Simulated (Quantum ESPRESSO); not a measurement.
# Collinear magnetic orders of HoIr with Quantum ESPRESSO

A self-consistent run ends on one state, which hangs on the start. Several orders of HoIr are started in Quantum ESPRESSO and their energies compared.

Calculated with Quantum ESPRESSO 7.5; PBE with U = 6 eV on Ho f (atomic projectors); plane waves with SSSP 1.3 efficiency PBE potentials, no spin-orbit coupling.

## 1. Set-up

The structure is cubic, space group Pm-3m (No. 221). Conventional cell: a = 3.383 Å, b = 3.383 Å, c = 3.383 Å, α = 90.00°, β = 90.00°, γ = 90.00°. Nearest to Ho lie 8 Ir at 2.93 Å. Ir has 8 Ho at 2.93 Å nearest. Farther neighbours are not listed.

The cell comes from the Crystallography Open Database.

## 2. Run 1, typed as ferro +

The signs are those of the starting moments on the seeded atoms, the atoms that are given a moment.

Input file pw.in:

```
&CONTROL
  calculation = 'scf'
  prefix = 'pwscf'
  outdir = './tmp'
  pseudo_dir = './pseudo'
  disk_io = 'nowf'
  tprnfor = .true.
  tstress = .true.
/
&SYSTEM
  ibrav = 0
  celldm(1) = 8
  nat = 2
  ntyp = 2
  ecutwfc = 50
  ecutrho = 400
  nbnd = 27
  occupations = 'smearing'
  smearing = 'fd'
  degauss = 0.00999582
  nspin = 2
  starting_magnetization(1) = 0.1905
  starting_magnetization(2) = 0
/
&ELECTRONS
  conv_thr = 4d-09
  electron_maxstep = 150
  mixing_beta = 0.3
/
ATOMIC_SPECIES
Ho    164.9303 Ho.paw.z_21.atompaw.wentzcovitch.v1.2.upf
Ir    192.2170 Ir_pbe_v1.2.uspp.F.UPF
CELL_PARAMETERS alat
   0.7991179349511    0.0000000000000    0.0000000000000
   0.0000000000000    0.7991179349511    0.0000000000000
   0.0000000000000    0.0000000000000    0.7991179349511
ATOMIC_POSITIONS crystal
Ho      0.0000000000    0.0000000000    0.0000000000
Ir      0.5000000000    0.5000000000    0.5000000000
K_POINTS automatic
8 8 8 0 0 0
HUBBARD {atomic}
U Ho-4f 6.0000
```

Run with:

```
> OMP_NUM_THREADS=1 mpirun -n 2 pw.x -nk 2 -in pw.in > pw.out
```

Log:

```text
Program PWSCF v.7.5 starts

     file Ho.paw.z_21.atompaw.wentzcovitch.v1.2.upf: wavefunction(s)  6S 0P 5D 0D 4F 0F renormalized
     Message from routine setup:
     using ibrav=0 with symmetry is DISCOURAGED, use correct ibrav instead

     K-points division:     npool     =       2
     Subspace diagonalization in iterative solution of the eigenvalue problem:

     G-vector sticks info
     --------------------
     sticks:   dense  smooth     PW     G-vecs:    dense   smooth      PW
     Sum        1305     657    197                35513    12533    2109

     Using Slab Decomposition

     bravais-lattice index     =            0
     lattice parameter (alat)  =       8.0000  a.u.
     unit-cell volume          =     261.2779 (a.u.)^3
     number of atoms/cell      =            2
     number of atomic types    =            2
     number of electrons       =        36.00
     number of Kohn-Sham states=           27
     kinetic-energy cutoff     =      50.0000  Ry
     charge density cutoff     =     400.0000  Ry
     scf convergence threshold =      4.0E-09
     mixing beta               =       0.3000
     number of iterations used =            8  plain     mixing
     Exchange-correlation= SLA  PW   PBE  PBE
                           (   1   4   3   4   0   0   0)
     Hubbard projectors: atomic
     Hubbard parameters of DFT+U (Dudarev formulation) in eV:
     U(Ho-4f) =  6.0000

     Internal variables: lda_plus_u =T, lda_plus_u_kind = 0

     Internal variables: orbital_resolved =F, hub_pot_fix =F, apply_U = F

     celldm(1)=   8.000000  celldm(2)=   0.000000  celldm(3)=   0.000000
     celldm(4)=   0.000000  celldm(5)=   0.000000  celldm(6)=   0.000000

     crystal axes: (cart. coord. in units of alat)
               a(1) = (   0.799118   0.000000   0.000000 )
               a(2) = (   0.000000   0.799118   0.000000 )
               a(3) = (   0.000000   0.000000   0.799118 )

     reciprocal axes: (cart. coord. in units 2 pi/alat)
               b(1) = (  1.251380  0.000000  0.000000 )
               b(2) = (  0.000000  1.251380  0.000000 )
               b(3) = (  0.000000  0.000000  1.251380 )

     PseudoPot. # 1 for Ho read from file:
     Ho.paw.z_21.atompaw.wentzcovitch.v1.2.upf
     Pseudo is Projector augmented-wave + core cor, Zval = 21.0
     Generated using ATOMPAW code
     Shape of augmentation charge: BESSEL
     Using radial grid of 1114 points,  8 beta functions with:
                l(1) =   0
                l(2) =   0
                l(3) =   1
                l(4) =   1
                l(5) =   2
                l(6) =   2
                l(7) =   3
                l(8) =   3
     Q(r) pseudized with 0 coefficients

     PseudoPot. # 2 for Ir read from file:
     Ir_pbe_v1.2.uspp.F.UPF
     Pseudo is Ultrasoft + core correction, Zval = 15.0
     Generated by new atomic code, or converted to UPF format
     Using radial grid of  983 points,  7 beta functions with:
                l(1) =   0
                l(2) =   0
                l(3) =   1
                l(4) =   1
                l(5) =   1
                l(6) =   2
                l(7) =   2
     Q(r) pseudized with  8 coefficients,  rinner =    1.400   1.400   1.400
                                                       1.400   1.400

     atomic species   valence    mass     pseudopotential
     Ho               21.00   164.93030     Ho( 1.00)
     Ir               15.00   192.21700     Ir( 1.00)

     Starting magnetic structure
     atomic species   magnetization
     Ho              0.191
     Ir              0.000

     48 Sym. Ops., with inversion, found

   Cartesian axes

     site n.     atom                  positions (alat units)
         1        Ho     tau(   1) = (   0.0000000   0.0000000   0.0000000  )
         2        Ir     tau(   2) = (   0.3995590   0.3995590   0.3995590  )

     number of k points=    35  Fermi-Dirac smearing, width (Ry)=  0.0100
                       cart. coord. in units 2pi/alat
        k(    1) = (   0.0000000   0.0000000   0.0000000), wk =   0.0019531
        k(    2) = (   0.0000000   0.0000000   0.1564225), wk =   0.0117188
        k(    3) = (   0.0000000   0.0000000   0.3128449), wk =   0.0117188
        k(    4) = (   0.0000000   0.0000000   0.4692674), wk =   0.0117188
        k(    5) = (   0.0000000   0.0000000  -0.6256899), wk =   0.0058594
        [... 30 further k-points ...]

     Dense  grid:    35513 G-vectors     FFT dimensions: (  45,  45,  45)

     Smooth grid:    12533 G-vectors     FFT dimensions: (  30,  30,  30)

     Generating pointlists ...
     new r_m :   0.2855 (alat units)  2.2838 (a.u.) for type    1
     new r_m :   0.2855 (alat units)  2.2838 (a.u.) for type    2

     Initial potential from superposition of free atoms

     starting charge      35.4957, renormalised to      36.0000

     negative rho (up, down):  1.847E-01 1.852E-01

     STARTING HUBBARD OCCUPATIONS:

     =================== HUBBARD OCCUPATIONS ===================
     ------------------------ ATOM    1 ------------------------
     Tr[ns(  1)] (up, down, total) =   7.00000  3.00000 10.00000
     Atomic magnetic moment for atom   1 =   4.00000
     [... lines left out ...]
     Number of occupied Hubbard levels =   10.0000

     Atomic wfc used for Hubbard projectors are NOT orthogonalized

     Starting wfcs are   44 randomized atomic wfcs
     Checking if some PAW data can be deallocated...

     Self-consistent Calculation

     iteration #  1     ecut=    50.00 Ry     beta= 0.30
     Davidson diagonalization with overlap
     ethr =  1.00E-02,  avg # of iterations =  2.5

     =================== HUBBARD OCCUPATIONS ===================
     ------------------------ ATOM    1 ------------------------
     Tr[ns(  1)] (up, down, total) =   7.00060  3.47579 10.47639
     Atomic magnetic moment for atom   1 =   3.52481
     [... lines left out ...]
     Number of occupied Hubbard levels =   10.4764

     negative rho (up, down):  1.681E-01 1.688E-01

     total energy              =   -1010.68095670 Ry
     estimated scf accuracy    <       1.53951764 Ry

     total magnetization       =     3.88 Bohr mag/cell
     absolute magnetization    =     3.96 Bohr mag/cell

     iteration #  2     ecut=    50.00 Ry     beta= 0.30
     Davidson diagonalization with overlap
     ethr =  4.28E-03,  avg # of iterations =  2.1

     negative rho (up, down):  1.695E-01 1.702E-01

     total energy              =   -1010.58748636 Ry
     estimated scf accuracy    <       4.48516134 Ry

     total magnetization       =     5.90 Bohr mag/cell
     absolute magnetization    =     5.96 Bohr mag/cell

     iteration #  3     ecut=    50.00 Ry     beta= 0.30
     Davidson diagonalization with overlap
     ethr =  4.28E-03,  avg # of iterations =  1.2

     negative rho (up, down):  1.672E-01 1.671E-01

     total energy              =   -1010.89909261 Ry
     estimated scf accuracy    <       2.34437342 Ry

     total magnetization       =     2.45 Bohr mag/cell
     absolute magnetization    =     2.46 Bohr mag/cell

     [... further iterations left out ...]

     iteration # 34     ecut=    50.00 Ry     beta= 0.30
     Davidson diagonalization with overlap
     ethr =  1.09E-08,  avg # of iterations =  2.4

     negative rho (up, down):  1.614E-01 1.638E-01

     total energy              =   -1011.41490065 Ry
     estimated scf accuracy    <       0.00000005 Ry

     total magnetization       =     4.00 Bohr mag/cell
     absolute magnetization    =     4.15 Bohr mag/cell

     iteration # 35     ecut=    50.00 Ry     beta= 0.30
     Davidson diagonalization with overlap
     ethr =  1.41E-10,  avg # of iterations =  4.5

     negative rho (up, down):  1.614E-01 1.638E-01

     total energy              =   -1011.41490068 Ry
     estimated scf accuracy    <       0.00000002 Ry

     total magnetization       =     4.00 Bohr mag/cell
     absolute magnetization    =     4.15 Bohr mag/cell

     iteration # 36     ecut=    50.00 Ry     beta= 0.30
     Davidson diagonalization with overlap
     ethr =  4.73E-11,  avg # of iterations =  2.3

     negative rho (up, down):  1.614E-01 1.638E-01

     total energy              =   -1011.41490069 Ry
     estimated scf accuracy    <       0.00000001 Ry

     total magnetization       =     4.00 Bohr mag/cell
     absolute magnetization    =     4.15 Bohr mag/cell

     iteration # 37     ecut=    50.00 Ry     beta= 0.30
     Davidson diagonalization with overlap
     ethr =  2.94E-11,  avg # of iterations =  2.0

     negative rho (up, down):  1.614E-01 1.638E-01

     Magnetic moment per site  (integrated on atomic sphere of radius R)
     atom   1 (R=0.285)  charge= 18.7296  magn=  4.0208
     atom   2 (R=0.285)  charge= 13.4941  magn= -0.0674

     End of self-consistent calculation

     =================== HUBBARD OCCUPATIONS ===================
     ------------------------ ATOM    1 ------------------------
     Tr[ns(  1)] (up, down, total) =   7.01426  3.05767 10.07194
     Atomic magnetic moment for atom   1 =   3.95659
     [... lines left out ...]
     Number of occupied Hubbard levels =   10.0719

     [... lines left out ...]
     the Fermi energy is    19.3221 ev

!    total energy              =   -1011.41490069 Ry
     estimated scf accuracy    <          8.2E-10 Ry
     smearing contrib. (-TS)   =      -0.00585566 Ry
     internal energy E=F+TS    =   -1011.40904503 Ry

     The total energy is F=E-TS. E is the sum of the following terms:
     one-electron contribution =    -183.95197255 Ry
     hartree contribution      =     113.44757574 Ry
     xc contribution           =     -80.99459480 Ry
     ewald contribution        =    -374.60987886 Ry
     Hubbard energy            =       0.00926754 Ry
     one-center paw contrib.   =    -485.30944209 Ry

     total magnetization       =     4.00 Bohr mag/cell
     absolute magnetization    =     4.15 Bohr mag/cell

     convergence has been achieved in  37 iterations

     negative rho (up, down):  1.614E-01 1.638E-01

     Forces acting on atoms (cartesian axes, Ry/au):

     atom    1 type  1   force =     0.00000000    0.00000000    0.00000000
     atom    2 type  2   force =     0.00000000    0.00000000    0.00000000

     Total force =     0.000000     Total SCF correction =     0.000000

     Computing stress (Cartesian axis) and pressure

     negative rho (up, down):  1.614E-01 1.638E-01
          total   stress  (Ry/bohr**3)                   (kbar)     P=       60.24
   0.00040948   0.00000000   0.00000000           60.24        0.00        0.00
   0.00000000   0.00040948   0.00000000            0.00       60.24        0.00
   0.00000000   0.00000000   0.00040948            0.00        0.00       60.24

=------------------------------------------------------------------------------=
   JOB DONE.
=------------------------------------------------------------------------------=
```

Elapsed: 2 min, on 2 MPI ranks of Intel Xeon Platinum 8488C (Sapphire Rapids), shared host; peak memory 0.53 GiB; 4 min of CPU time.

Spin moment in the atom's sphere by atom:

```
atom  spin moment in the atom's sphere (μB)
 Ho1                                   4.02
 Ir2                                  -0.07
```

Read from the output:

```
smearing term TS       : 0.07967 eV
pressure               : 6.024 GPa
magnetization          : 4.004 μB
absolute magnetization : 4.153 μB
final state            : ferromagnetic
```

Spin density in the ac plane at fractional y = 0.000, with atoms of Ho within 0.2 Å of it.

Ten even steps from '0' (0.0 e/Å³) to '9' (6.3 e/Å³), each cell a mean:
```
96200000000148
53100000000034
11000000000001
00000000000000
00000000000000
00000000000000
00000000000000
00000000000000
00000000000000
00000000000000
00000000000000
21000000000012
64100000000136
96200000000159
```
Columns run along a (3.4 Å), rows up along c (3.4 Å). Atoms in or near the plane, at fractional coordinates: Ho at (0.00, 0.00).

Valence density in the ac plane at fractional y = 0.000, with atoms of Ho within 0.2 Å of it. It is the smooth field of the valence electrons, not physical close to the nuclei.

Ten even steps from '_' (0 e/Å³) to '@' (19 e/Å³), each cell a mean:
```
@@**--..______________::++%%
**==..________________..--++
::..____________________..::
____________________________
____________________________
____________________________
____________________________
____________________________
____________________________
____________________________
..________________________..
--::..__________________..--
##++::________________..==**
@@##--..______________::**@@
```
Columns run along a (3.4 Å), rows up along c (3.4 Å). Atoms in or near the plane, at fractional coordinates: Ho at (0.00, 0.00).

[end of part 1 of 3]

[Logs and program files are shortened in this print: banners, set-up blocks, solver, clock and traceback lines can be left out without a mark of their own.]

[Logs are printed without paths, hosts, clocks, repeated set-up lines and the standing remarks that a program may print on its own settings, such as how far it seeks lower states.]

[Hosts, paths, dates, database ids (printed as entryN), source tags and the programs' standing remarks are cut or masked in the printed files.]

[Where a cell is said to come from a database of computed structures, the database is the Materials Project.]
